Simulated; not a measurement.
# F_Br (−1) in a 54-atom cell of CsBr (Pm-3m)

One charge state (−1) of a substitutional impurity in CsBr (Pm-3m), run in a cell of 54 host atoms with 1 Br taken out and 1 F put in.

Method: plane-wave PAW DFT, PBEsol and r2SCAN; relaxation and single points of a defect supercell at fixed charge in a uniform background.

### Step 1. The starting structure

The cell holds 54 atoms: 27 Cs, 26 Br and 1 F. Cell: a = 12.728 Å, b = 12.728 Å, c = 12.728 Å, α = 90.0°, β = 90.0°, γ = 90.0°. It derives from CsBr (space group Pm-3m). Nearest the centre at fractional (0.500, 0.500, 0.500): F28 at 0.00 Å, Cs53 at 3.67 Å, Cs35 at 3.67 Å, Cs51 at 3.67 Å, Cs47 at 3.67 Å, Cs29 at 3.67 Å, Cs33 at 3.67 Å, Cs45 at 3.67 Å. The cell carries charge −1.

Structure file:

```xyz
54
Lattice="12.7279 0.0000 0.0000 0.0000 12.7279 0.0000 0.0000 0.0000 12.7279" Properties=species:S:1:pos:R:3 pbc="T T T"
Cs    0.0000    0.0000    0.0000
Br    2.1213    2.1213    2.1213
Cs    0.0000    0.0000    4.2426
Br    2.1213    2.1213    6.3640
Cs    0.0000    0.0000    8.4853
Br    2.1213    2.1213   10.6066
Cs    0.0000    4.2426    0.0000
Br    2.1213    6.3640    2.1213
Cs    0.0000    4.2426    4.2426
Br    2.1213    6.3640    6.3640
Cs    0.0000    4.2426    8.4853
Br    2.1213    6.3640   10.6066
Cs    0.0000    8.4853    0.0000
Br    2.1213   10.6066    2.1213
Cs    0.0000    8.4853    4.2426
Br    2.1213   10.6066    6.3640
Cs    0.0000    8.4853    8.4853
Br    2.1213   10.6066   10.6066
Cs    4.2426    0.0000    0.0000
Br    6.3640    2.1213    2.1213
Cs    4.2426    0.0000    4.2426
Br    6.3640    2.1213    6.3640
Cs    4.2426    0.0000    8.4853
Br    6.3640    2.1213   10.6066
Cs    4.2426    4.2426    0.0000
Br    6.3640    6.3640    2.1213
Cs    4.2426    4.2426    4.2426
F     6.3640    6.3640    6.3640
Cs    4.2426    4.2426    8.4853
Br    6.3640    6.3640   10.6066
Cs    4.2426    8.4853    0.0000
Br    6.3640   10.6066    2.1213
Cs    4.2426    8.4853    4.2426
Br    6.3640   10.6066    6.3640
Cs    4.2426    8.4853    8.4853
Br    6.3640   10.6066   10.6066
Cs    8.4853    0.0000    0.0000
Br   10.6066    2.1213    2.1213
Cs    8.4853    0.0000    4.2426
Br   10.6066    2.1213    6.3640
Cs    8.4853    0.0000    8.4853
Br   10.6066    2.1213   10.6066
Cs    8.4853    4.2426    0.0000
Br   10.6066    6.3640    2.1213
Cs    8.4853    4.2426    4.2426
Br   10.6066    6.3640    6.3640
Cs    8.4853    4.2426    8.4853
Br   10.6066    6.3640   10.6066
Cs    8.4853    8.4853    0.0000
Br   10.6066   10.6066    2.1213
Cs    8.4853    8.4853    4.2426
Br   10.6066   10.6066    6.3640
Cs    8.4853    8.4853    8.4853
Br   10.6066   10.6066   10.6066
```

The host's dielectric constants go in as inputs: 2.98 for the electrons alone, 12.13 with the ions, from a response run on this crystal (DFPT, PBEsol) at that run's own cell.

The cell's shortest repeat is 12.7 Å.

Spin is on, and the cell's moment is fixed at 1 μB.

### Step 2. Relaxing the atoms, PBEsol

Each atom starts 0.05 Å or so off its site in a random direction: a symmetric start keeps its symmetry, and would miss off-centre moves and Jahn–Teller distortions. Forces are taken at one point at (¼, ¼, ¼). The cell holds 1 electron more than the neutral one, with a uniform background that keeps it neutral on the whole. The electron count is odd, so at least one spin is unpaired; this run locks the moment at 1 μB.

File qm1_M1.relax/input.yaml:

```yaml
crystal:
  lattice:
    - [4.24264393, 0.0, 0.0]
    - [0.0, 4.24264393, 0.0]
    - [0.0, 0.0, 4.24264393]
  atoms:
    - { symbol: Cs, position: [0.0, 0.0, 0.0] }
    - { symbol: Br, position: [0.5, 0.5, 0.5] }
  supercell: [3, 3, 3]
  defects: [{ substitution: { at: 27, symbol: F } }]
total_charge: -1
basis:
  ecutwfc: 420
  xc_grid: 2
hamiltonian:
  xc: pbesol
  pseudopotentials: { kind: paw, paw: { folder: soft_1 }, xc_functional: pbe }
kpoints:
  mp_grid: { grid: [1, 1, 1], shift: [0.25, 0.25, 0.25] }
magnetization:
  spin_polarized: true
  initial_magnetization: 1
  spin_locking: { lock_magnetization: hard }
scf:
  occupations: { method: fixed }
  max_iter: 100
output:
  forces: true
  charged_corrections: { epsilon: 2.98, static_epsilon: 12.13 }
relax:
  f_tol: 0.02
  max_steps: 80
  random_displacement: { amplitude: 0.05, seed: 8107 }
checkpoint:
  write: "../qm1_M1.relax.run"
  compress: false
  write_wavefunctions: true
  write_every: 100000
```

Command:

```sh
$ dft run input.yaml --threads 4 --pin off --max-ram 15073MiB --backend cpu --events-out ev --progress --plain --runs-dir out
```

Numbers of over 12 decimals in the logs are rounded to 6 here.

The program printed:

```text
[... repeated set-up lines and file paths are left out, and long positions are rounded to six places ...]
Engine: dft, aarch64-unknown-linux-gnu
Pseudopotentials: kind: paw
Pseudopotential: Cs, paw, valence charge 9, recommended cutoff 420 eV (normal), soft_1/Cs.paw
Pseudopotential: Br, paw, valence charge 7, recommended cutoff 420 eV (normal), soft_1/Br.paw
Pseudopotential: F, paw, valence charge 7, recommended cutoff 420 eV (normal), soft_1/F.paw
Functional definition: PBEsol
  exchange = pbesol_x
  correlation = pbesol_c
Crystal: 54 atoms, lattice volume = 2061.928 Å³
Basis set: ecut = 420 eV, 40339 PW (Γ), exchange–correlation on 180×180×180 points (8 copies of the dense FFT grid, shifted against one another)
Bands: 271, of which v1, the nominal top of the filled ones, is band 217 counted from 1 (216 counted from 0)
Symmetry: 1 space group operations
k-points: 1
Non-local potential: Cs, projectors of the file, l = 0: 3, l = 1: 2, l = 2: 2, l = 3: 2
Non-local potential: Br, projectors of the file, l = 0: 2, l = 1: 2, l = 2: 2
Non-local potential: F, projectors of the file, l = 0: 2, l = 1: 2, l = 2: 1
PAW form: soft (Blöchl's): semilocal exchange-correlation on the pseudo side does not see the compensation charge
PAW frozen core: Cs, regenerated for the run's functional, and the local potential with it (the file was generated under x = pbe(κ = 0.804, μ = 0.219515), c = pbe(β = 0.066725))
PAW frozen core: Br, regenerated for the run's functional, and the local potential with it (the file was generated under x = pbe(κ = 0.804, μ = 0.219515), c = pbe(β = 0.066725))
PAW frozen core: F, regenerated for the run's functional, and the local potential with it (the file was generated under x = pbe(κ = 0.804, μ = 0.219515), c = pbe(β = 0.066725))
PAW one-centre angular grid: Cs, 194 points (default); XC on 64 Gauss nodes
PAW one-centre angular grid: Br, 110 points (default); XC on 64 Gauss nodes
PAW one-centre angular grid: F, 110 points (default); XC on 64 Gauss nodes
Initial density: superposition of atomic densities (chi_scale 0.1, normalization cell, long waves kept (reshape's long-wave potential 0.23 eV rms))
Starting moments: Σ|m| = 1 μB on 54 of 54 sites
Initial wavefunctions: pseudopotential atomic-orbital guess
Functional: x = pbesol(κ = 0.804, μ = 0.123457), c = pbesol(β = 0.046)
SCF iter   1: F=—  HF=-222905.084943 eV  |F-HF|=—  |Δ(HF+E_count)|=         —  Δρ=5.38e-2 (↑5.38e-2 ↓5.34e-2)  dr2=4.50e2  dr2_m=5.02e-3  M=1.000 μB ∫|m|=1.013 μB  β_m=0.30  ethr=3.10e-3  ⟨swp⟩=17.0  Hψ=4176  notcnv=0  defer=100
preconditioner: auto → Resta (q_TF=auto, 2.103 Å⁻¹)  ε∞=3.3  [insulator: Δε(μ)=0.083 eV  Ē_g=9.823 eV  n_scr=340 (ndim 8)  ℏωp=14.8 eV  f_vac=0.001  ε∞_Penn≈3.3]
spin=Collinear: Resta preconditioning applied to the charge; magnetization (m = ρ↑ − ρ↓) channel mixes plain (no charge-response kernel on spin).
SCF iter   2: F=—  HF=-222868.646686 eV  |F-HF|=—  |Δ(HF+E_count)|=    3.64e1  Δρ=2.30e-2 (↑2.30e-2 ↓2.28e-2)  dr2=4.13e1  dr2_m=1.31e-2  M=1.000 μB ∫|m|=1.012 μB  β_m=0.27  ethr=3.10e-3  ⟨swp⟩=7.5  Hψ=3576  notcnv=0  defer=104
SCF iter   3: F=—  HF=-222860.023274 eV  |F-HF|=—  |Δ(HF+E_count)|=    8.62e0  Δρ=1.23e-2 (↑1.22e-2 ↓1.23e-2)  dr2=1.57e1  dr2_m=3.67e-3  M=1.000 μB ∫|m|=1.005 μB  β_m=0.62  ethr=3.10e-3  ⟨swp⟩=4.0  Hψ=1210  notcnv=0  defer=101
SCF iter   4: F=—  HF=-222855.491872 eV  |F-HF|=—  |Δ(HF+E_count)|=    4.53e0  Δρ=4.63e-3 (↑4.63e-3 ↓4.30e-3)  dr2=1.35e0  dr2_m=1.89e-3  M=1.000 μB ∫|m|=1.047 μB  β_m=0.81  ethr=3.10e-3  ⟨swp⟩=7.0  Hψ=1025  notcnv=0  defer=106
SCF iter   5: F=—  HF=-222855.315633 eV  |F-HF|=—  |Δ(HF+E_count)|=   1.76e-1  Δρ=2.03e-3 (↑2.03e-3 ↓1.91e-3)  dr2=3.12e-1  dr2_m=1.92e-4  M=1.000 μB ∫|m|=1.042 μB  β_m=0.74  ethr=3.12e-4  ⟨swp⟩=5.0  Hψ=982  notcnv=0  defer=105
SCF iter   6: F=—  HF=-222855.252605 eV  |F-HF|=—  |Δ(HF+E_count)|=   6.30e-2  Δρ=3.28e-4 (↑3.28e-4 ↓2.51e-4)  dr2=1.67e-2  dr2_m=1.13e-4  M=1.000 μB ∫|m|=1.041 μB  β_m=0.85  ethr=7.21e-5  ⟨swp⟩=4.5  Hψ=979  notcnv=0  defer=105
SCF iter   7: F=—  HF=-222855.254387 eV  |F-HF|=—  |Δ(HF+E_count)|=   1.78e-3  Δρ=9.96e-5 (↑9.48e-5 ↓9.96e-5)  dr2=6.76e-3  dr2_m=1.50e-5  M=1.000 μB ∫|m|=1.040 μB  β_m=0.93  ethr=3.86e-6  ⟨swp⟩=4.5  Hψ=841  notcnv=0  defer=105
SCF iter   8: F=—  HF=-222855.253327 eV  |F-HF|=—  |Δ(HF+E_count)|=   1.06e-3  Δρ=7.18e-5 (↑7.18e-5 ↓7.17e-5)  dr2=2.33e-3  dr2_m=2.34e-7  M=1.000 μB ∫|m|=1.039 μB  β_m=0.96  ethr=1.56e-6  ⟨swp⟩=4.0  Hψ=930  notcnv=0  defer=105
SCF iter   9: F=—  HF=-222855.252908 eV  |F-HF|=—  |Δ(HF+E_count)|=   4.19e-4  Δρ=6.81e-5 (↑6.81e-5 ↓6.55e-5)  dr2=1.07e-3  dr2_m=9.40e-8  M=1.000 μB ∫|m|=1.039 μB  β_m=0.98  ethr=5.38e-7  ⟨swp⟩=2.5  Hψ=456  notcnv=0  defer=105
SCF iter  10: F=—  HF=-222855.252578 eV  |F-HF|=—  |Δ(HF+E_count)|=   3.30e-4  Δρ=1.31e-5 (↑1.31e-5 ↓1.09e-5)  dr2=1.74e-5  dr2_m=4.87e-8  M=1.000 μB ∫|m|=1.038 μB  β_m=0.98  ethr=2.47e-7  ⟨swp⟩=3.5  Hψ=835  notcnv=0  defer=105
SCF iter  11: F=-222855.252576 eV  HF=-222855.252576 eV  |F-HF|=2.39e-7  |Δ(HF+E_count)|=   1.77e-6  Δρ=2.87e-6 (↑2.87e-6 ↓2.02e-6)  dr2=6.31e-7  dr2_m=5.39e-9  M=1.000 μB ∫|m|=1.039 μB  ethr=2.31e-9  ⟨swp⟩=7.5  Hψ=1379  notcnv=0
SCF 1 converged in 11 iterations: F = -222855.252576 eV  dr2 = 6.31e-7
  greatest PAW one-centre occupation: 0.928 electrons in one spin orbital (limit 2), on the Cs atom at site 52 (counted from 0), in its partial waves of l = 0
relax step   1: F+E_penalty+E_count = -222855.25257581 eV  Δ(F+E_penalty+E_count) = +0.000e0 eV  max|allowed force component| = 1.873e-1 eV/Å  Δτ_max = 0.0000 Å  (11 SCF iters, dr2 threshold 1.00e-5 eV, accepted)
[... the SCF cycles and remarks between the steps are left out from here to the last step ...]
relax step   2: F+E_penalty+E_count = -222855.38659091 eV  Δ(F+E_penalty+E_count) = -1.340e-1 eV  max|allowed force component| = 8.502e-2 eV/Å  Δτ_max = 0.0914 Å  (7 SCF iters, dr2 threshold 2.19e-6 eV, accepted)
relax step   3: F+E_penalty+E_count = -222855.43890545 eV  Δ(F+E_penalty+E_count) = -5.231e-2 eV  max|allowed force component| = 3.876e-2 eV/Å  Δτ_max = 0.0784 Å  (7 SCF iters, dr2 threshold 4.52e-7 eV, accepted)
relax step   4: F+E_penalty+E_count = -222855.45357401 eV  Δ(F+E_penalty+E_count) = -1.467e-2 eV  max|allowed force component| = 8.646e-2 eV/Å  Δτ_max = 0.1116 Å  (7 SCF iters, accepted)
relax step   5: F+E_penalty+E_count = -222855.47522862 eV  Δ(F+E_penalty+E_count) = -2.165e-2 eV  max|allowed force component| = 1.101e-1 eV/Å  Δτ_max = 0.1347 Å  (7 SCF iters, dr2 threshold 1.55e-6 eV, accepted)
[...]
relax step  13: F+E_penalty+E_count = -222855.70419660 eV  Δ(F+E_penalty+E_count) = -3.094e-2 eV  max|allowed force component| = 3.755e-2 eV/Å  Δτ_max = 0.2000 Å  (6 SCF iters, dr2 threshold 1.21e-5 eV, accepted)
relax step  14: F+E_penalty+E_count = -222855.73014356 eV  Δ(F+E_penalty+E_count) = -2.595e-2 eV  max|allowed force component| = 7.338e-2 eV/Å  Δτ_max = 0.1962 Å  (8 SCF iters, accepted)
relax step  15: F+E_penalty+E_count = -222855.74294056 eV  Δ(F+E_penalty+E_count) = -1.280e-2 eV  max|allowed force component| = 4.757e-2 eV/Å  Δτ_max = 0.1947 Å  (7 SCF iters, dr2 threshold 6.26e-7 eV, accepted)
relax step  16: F+E_penalty+E_count = -222855.74928101 eV  Δ(F+E_penalty+E_count) = -6.340e-3 eV  max|allowed force component| = 6.384e-3 eV/Å  Δτ_max = 0.0604 Å  (7 SCF iters, dr2 threshold 9.51e-7 eV, accepted)
relax step  17: F+E_penalty+E_count = -222855.74928102 eV  Δ(F+E_penalty+E_count) = -8.236e-9 eV  max|allowed force component| = 6.388e-3 eV/Å  Δτ_max = 0.0000 Å  (2 SCF iters, accepted)
SCF iter   1: F=—  HF=-222855.753985 eV  |F-HF|=—  |Δ(HF+E_count)|=         —  Δρ=3.94e-4 (↑3.94e-4 ↓3.91e-4)  dr2=9.41e-3  dr2_m=7.36e-6  M=1.000 μB ∫|m|=1.032 μB  β_m=0.30  ethr=1.16e-5  ⟨swp⟩=5.0  Hψ=1196  notcnv=0  defer=105
SCF iter   2: F=—  HF=-222855.751649 eV  |F-HF|=—  |Δ(HF+E_count)|=   2.34e-3  Δρ=2.54e-4 (↑2.54e-4 ↓2.52e-4)  dr2=4.00e-3  dr2_m=3.42e-6  M=1.000 μB ∫|m|=1.032 μB  β_m=0.57  ethr=2.17e-6  ⟨swp⟩=2.0  Hψ=958  notcnv=0  defer=102
SCF iter   3: F=—  HF=-222855.749949 eV  |F-HF|=—  |Δ(HF+E_count)|=   1.70e-3  Δρ=3.33e-5 (↑3.33e-5 ↓3.20e-5)  dr2=3.46e-5  dr2_m=1.77e-7  M=1.000 μB ∫|m|=1.031 μB  β_m=0.69  ethr=9.24e-7  ⟨swp⟩=2.0  Hψ=851  notcnv=0  defer=95
SCF iter   4: F=—  HF=-222855.749501 eV  |F-HF|=—  |Δ(HF+E_count)|=   4.47e-4  Δρ=1.77e-5 (↑1.76e-5 ↓1.77e-5)  dr2=1.61e-5  dr2_m=1.47e-8  M=1.000 μB ∫|m|=1.032 μB  β_m=0.61  ethr=8.00e-9  ⟨swp⟩=2.5  Hψ=861  notcnv=0  defer=93
SCF iter   5: F=—  HF=-222855.749498 eV  |F-HF|=—  |Δ(HF+E_count)|=   3.02e-6  Δρ=3.13e-6 (↑3.13e-6 ↓3.13e-6)  dr2=7.94e-7  dr2_m=2.92e-9  M=1.000 μB ∫|m|=1.032 μB  β_m=0.70  ethr=3.71e-9  ⟨swp⟩=2.0  Hψ=850  notcnv=0  defer=93
iter 6 did not close the SCF: its close was put off for a magnetic moment that had not settled (scf_convergence_deferred on its scf_iter line)
SCF iter   6: F=-222855.749499 eV  HF=-222855.749498 eV  |F-HF|=4.79e-8  |Δ(HF+E_count)|=   1.04e-7  Δρ=1.06e-6 (↑1.03e-6 ↓1.06e-6)  dr2=9.13e-8  dr2_m=5.85e-10  M=1.000 μB ∫|m|=1.032 μB  β_m=0.85  ethr=2.31e-11  ⟨swp⟩=5.0  Hψ=1677  notcnv=0
SCF iter   7: F=-222855.749499 eV  HF=-222855.749499 eV  |F-HF|=1.08e-9  |Δ(HF+E_count)|=   6.12e-8  Δρ=1.84e-7 (↑1.84e-7 ↓1.71e-7)  dr2=5.63e-9  dr2_m=3.57e-11  M=1.000 μB ∫|m|=1.032 μB  ethr=2.11e-11  ⟨swp⟩=1.0  Hψ=1383  notcnv=0
SCF 18 converged in 7 iterations: F = -222855.749499 eV  dr2 = 5.63e-9
relax step  18: F+E_penalty+E_count = -222855.74949855 eV  Δ(F+E_penalty+E_count) = -2.175e-4 eV  max|allowed force component| = 8.175e-3 eV/Å  Δτ_max = 0.0207 Å  (7 SCF iters, accepted)
NSCF: frozen V_eff on 1 k-points
the band table was solved once a step of the walk had ended and its energy, with any forces and stress, was formed, with the checks that follow a solve (2715 applications of the Hamiltonian). They found nothing against the state; [...]
SCF converged after 7 iterations
Stability checked in part: among states of this total moment the steps that led to this state did not find it unstable. No probe was made; neither looks for a lower state of another moment (fixed_total_moment; see scf.lower_state_search)
Magnetization: 1.0000 μB (217.0000 up, 216.0000 down)
Absolute magnetization: 1.0325 μB (∫|ρ↑−ρ↓|, with the PAW one-centre terms)
Spin contamination: 0.0008 ħ² per cell (⟨S²⟩ above its minimum at these occupations)
Per-site moments (μB) at R_I (Å): [(0.00410124, 1.506393), (0.00192112, 1.506581), (0.00226212, 1.513916), [... 51 left out ...]
Free energy (F): -222855.749499 eV
Harris-Foulkes:  -222855.749499 eV  (|F-HF|=1.08e-9)
Internal energy: -222855.749499 eV  (E = F + TS)
E sigma→0 (E₀):  -222855.749499 eV
Fermi energy:    7.797065 (↑ 7.797065, ↓ 3.503583) eV
--- Per-component energies (eV) ---
  E_band       = -1505.760960
  E_kinetic    = 7552.185671
  E_local      = -11039.019776  (includes V_loc(G=0)·N_el)
  E_nonlocal   = 2080.478636
  E_hartree    = 3515.567215
  E_xc         = -9990.184266
  E_vxc        = -6695.953911  (∫ρ·V_xc dr)
  E_paw        = -193575.075248  (= ΣΔE_a)
  E_vpaw       = -434.587150  (= ΣTr[D̂ρ^β])
  E_aug_tail   = 0.000564  (compensation charges beyond the density's cutoff)
  E_ewald      = -21406.036209
  E_core_change = 6.333914  (= ΣΔE_core)
  E_smearing   = -0.000000  (= −TS)
  E_closure    = -0.000000  (closes the sum)
  E_deformation_potential = -11.696541  (in the stress; not in F)
  Σ components = -222855.749499   (vs F -222855.749499, Δ=0.00e0)
--- Forces (eV/Å), atoms counted from 1 ---
  atom   1  Cs    -0.00182333    -0.00169595     0.00074342
  atom   2  Br    -0.00152011    -0.00149770    -0.00121092
  [... 24 atoms left out ...]
  atom  27  Cs     0.00413642    -0.00144500     0.00051783
  atom  28  F      0.00246106     0.00376687     0.00542392
  atom  29  Cs     0.00205787     0.00105442    -0.00023522
  [... 3 atoms left out ...]
  atom  33  Cs     0.00817561    -0.00181958     0.00037791
  atom  34  Br    -0.00004262     0.00046116     0.00063709
  atom  35  Cs     0.00175676     0.00020553     0.00056091
  [... 9 atoms left out ...]
  atom  45  Cs    -0.00543038    -0.00086220    -0.00012212
  [... 1 atom left out ...]
  atom  47  Cs    -0.00115324     0.00118340    -0.00017104
  [... 3 atoms left out ...]
  atom  51  Cs    -0.00608253     0.00140991    -0.00162628
  [... 1 atom left out ...]
  atom  53  Cs    -0.00197225    -0.00082318     0.00036718
  [... 1 atom left out ...]
  max |Σ_I F_I| component: 2.89e-5 eV/Å
--- Charged-cell corrections in eV (Makov–Payne, q = -1.000 e, ε = 12.130) ---
  F (periodic)     = -222855.749499  (uncorrected; the corrections below are reported, never added to it)
  E_corr1          = +0.132315  (monopole, q²α_M/2εL)
  F Makov-Payne    = -222855.617184  (F + E_corr1; no measured alignment; for a localised charge, not one spread in a band: unchecked)
  no potential alignment in this run, which stands beside a crystal: run the host's input off dft write-host-input, and read the two finished runs by dft place-levels (neither reads a slab, a wire or a sheet, whose cell leaves a vacuum)
--- Band table (eV) ---
  k-point 0 ↑: bands = ["-16.5588", "-16.5390", "-16.5334", "-16.5258", [... 263 left out ...] "10.0120", "10.0172", "10.0524", "10.0588"]
  k-point 0 ↓: bands = ["-16.5568", "-16.5374", "-16.5319", "-16.5237", [... 263 left out ...] "10.0390", "10.0402", "10.0835", "10.0843"]
--- Relaxed structure (18 steps of the walk, 18 accepted, 0 SCFs on fresh bases) ---
  F+E_penalty+E_count = -222855.74949855 eV   max|allowed force component| = 8.175e-3 eV/Å
  atoms:
    - { symbol: Cs, position: [-0.000372, 6.683201463623434e-5, 0.005329] }
    - { symbol: Br, position: [0.165838, 0.166369, 0.169828] }
    [... 24 atoms left out ...]
    - { symbol: Cs, position: [0.345058, 0.345900, 0.337076] }
    - { symbol: F, position: [0.497489, 0.498369, 0.384753] }
    - { symbol: Cs, position: [0.331927, 0.332367, 0.671133] }
    [... 3 atoms left out ...]
    - { symbol: Cs, position: [0.345228, 0.653078, 0.337605] }
    - { symbol: Br, position: [0.499248, 0.833824, 0.504451] }
    - { symbol: Cs, position: [0.332006, 0.667459, 0.670782] }
    [... 9 atoms left out ...]
    - { symbol: Cs, position: [0.652417, 0.346307, 0.337818] }
    [... 1 atom left out ...]
    - { symbol: Cs, position: [0.667085, 0.332369, 0.670969] }
    [... 3 atoms left out ...]
    - { symbol: Cs, position: [0.651686, 0.652082, 0.339152] }
    [... 1 atom left out ...]
    - { symbol: Cs, position: [0.668108, 0.668543, 0.672301] }
    [... 1 atom left out ...]
```

It took 17 min on 4 threads of Arm Neoverse V1, shared host; peak memory 5.5 GiB; 67 min of CPU time.

The steps of the relaxation:

| step | energy less that of the first step (eV) | largest force component (eV/Å) |
| --- | --- | --- |
| 1 | 0.0000 | 0.1873 |
| 2 | -0.1340 | 0.0850 |
| 3 | -0.1863 | 0.0388 |
| 4 | -0.2010 | 0.0865 |
| 5 | -0.2227 | 0.1101 |
| 6 | -0.2550 | 0.1320 |
| 7 | -0.3012 | 0.1035 |
| 8 | -0.3336 | 0.0518 |
| 9 | -0.3530 | 0.0475 |
| 10 | -0.3684 | 0.0877 |
| 11 | -0.3995 | 0.0963 |
| 12 | -0.4207 | 0.1101 |
| 13 | -0.4516 | 0.0376 |
| 14 | -0.4776 | 0.0734 |
| 15 | -0.4904 | 0.0476 |
| 16 | -0.4967 | 0.0064 |
| 17 | -0.4967 | 0.0064 |
| 18 | -0.4969 | 0.0082 |

The atoms that moved most (Å, from the sites as typed, ahead of the random displacement, the mean shift of all atoms taken out):

| atom | dx | dy | dz | length |
| --- | --- | --- | --- | --- |
| F28 | -0.023 | -0.019 | -1.472 | 1.473 |
| Br26 | -0.001 | -0.001 | -0.377 | 0.377 |
| Cs51 | -0.182 | -0.183 | 0.069 | 0.267 |
| Cs45 | -0.173 | 0.167 | 0.052 | 0.246 |
| Cs33 | 0.160 | -0.171 | 0.049 | 0.239 |
| Cs27 | 0.158 | 0.162 | 0.042 | 0.230 |
| Cs53 | 0.027 | 0.026 | 0.066 | 0.076 |
| Br54 | 0.031 | 0.030 | 0.047 | 0.064 |

The largest force component ends at 0.0082 eV/Å, within the tolerance of 0.02 eV/Å. The energy fell by 0.50 eV, counted from the randomly displaced start.

Neighbours of F28 at the end:

```csv
atom,distance (Å)
Cs27,2.810
Cs45,2.827
Cs33,2.827
Cs51,2.831
Br26,3.147
Br10,4.492
Br22,4.497
Br34,4.533
Br46,4.537
```

(Continued in part 2 of 2.)

[Logs are printed without paths, hosts, clocks, repeated set-up lines and the standing remarks that a program may print on its own settings, such as how far it seeks lower states.]

[Hosts, paths, dates, database ids (printed as entryN), source tags and the programs' standing remarks are cut or masked in the printed files.]

[A defect's name tells the site on which it was built; relaxed atoms can leave that site.]

[For some hosts the program warned that the k-mesh of the response run may be too coarse for force constants and the static dielectric constant; such warnings are not shown here.]
